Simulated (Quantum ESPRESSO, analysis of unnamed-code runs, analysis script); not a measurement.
Some values are withheld and marked by numbers in brackets.

### BPO4 (I-4):V_O, transition levels from a 48-atom cell (Quantum ESPRESSO)

The cell holds 47 atoms: 8 B, 8 P and 31 O. Cell: a = 9.101 Å, b = 9.101 Å, c = 9.101 Å, α = 122.5°, β = 122.5°, γ = 85.7°. It derives from BPO4 (space group I-4). Nearest the centre at fractional (0.494, 0.434, 0.301): O29 at 1.82 Å, B24 at 1.85 Å, O15 at 1.98 Å, P43 at 2.44 Å, O26 at 2.49 Å, O39 at 2.52 Å, O44 at 2.62 Å, O35 at 2.65 Å. The cell carries charge +1.

- method: Quantum ESPRESSO plane-wave DFT, PBEsol, GBRV 1.5 PBEsol potentials; relaxation of all atoms of a defect supercell at fixed charge in a uniform background (and 2 further levels or steps)
- program: Quantum ESPRESSO 7.5 and analysis script
- settings of one run: k points one point (1/4, 1/4, 1/4), cutoff 544.228 eV, 129 bands, valence B: 3.0, P: 5.0, O: 6.0 e, potential kinds B: us, P: us, O: us, pp set GBRV 1.5 PBEsol, ecut scale 0.9, cell from relaxed with Quantum ESPRESSO at this level in an earlier run
- cost: 3 runs, 17 min in all on 4 MPI ranks of Arm Neoverse V1, shared host (the runs of this entry)
- notes: The cell carries charge +1 in a uniform background. The program’s warnings: the system is metallic, specify occupations. What this leaves open: one k-point off the zone centre stands for the whole zone; periodic copies of the defect are only 8.8 Å apart; PBEsol makes the gap too small and tends to spread out bound carriers.
- gap of the host: 7.34 eV
- level (plus 2/plus 1): [1]
- level (plus 1/0): 2.40 eV above the valence top
- formation energy at charge plus 2, Fermi level at the valence top, the exchanged atoms from their elements: 2.02 eV
- formation energy at charge plus 1, Fermi level at the valence top, the exchanged atoms from their elements: 3.35 eV
- formation energy at charge 0, Fermi level at the valence top, the exchanged atoms from their elements: 5.75 eV

Fill in the bracketed values.

[1] level (plus 2/plus 1) (B8P8O31 (V_O)): 1.34 eV above the valence top. With Quantum ESPRESSO, V_O has (+2/+1) at 1.34 and (+1/0) at 2.40 eV above the valence top, in a gap of 7.34 eV (charges 0 to +2 were run).

[Hosts, paths, dates, database ids (printed as entryN), source tags and the programs' standing remarks are cut or masked in the printed files.]
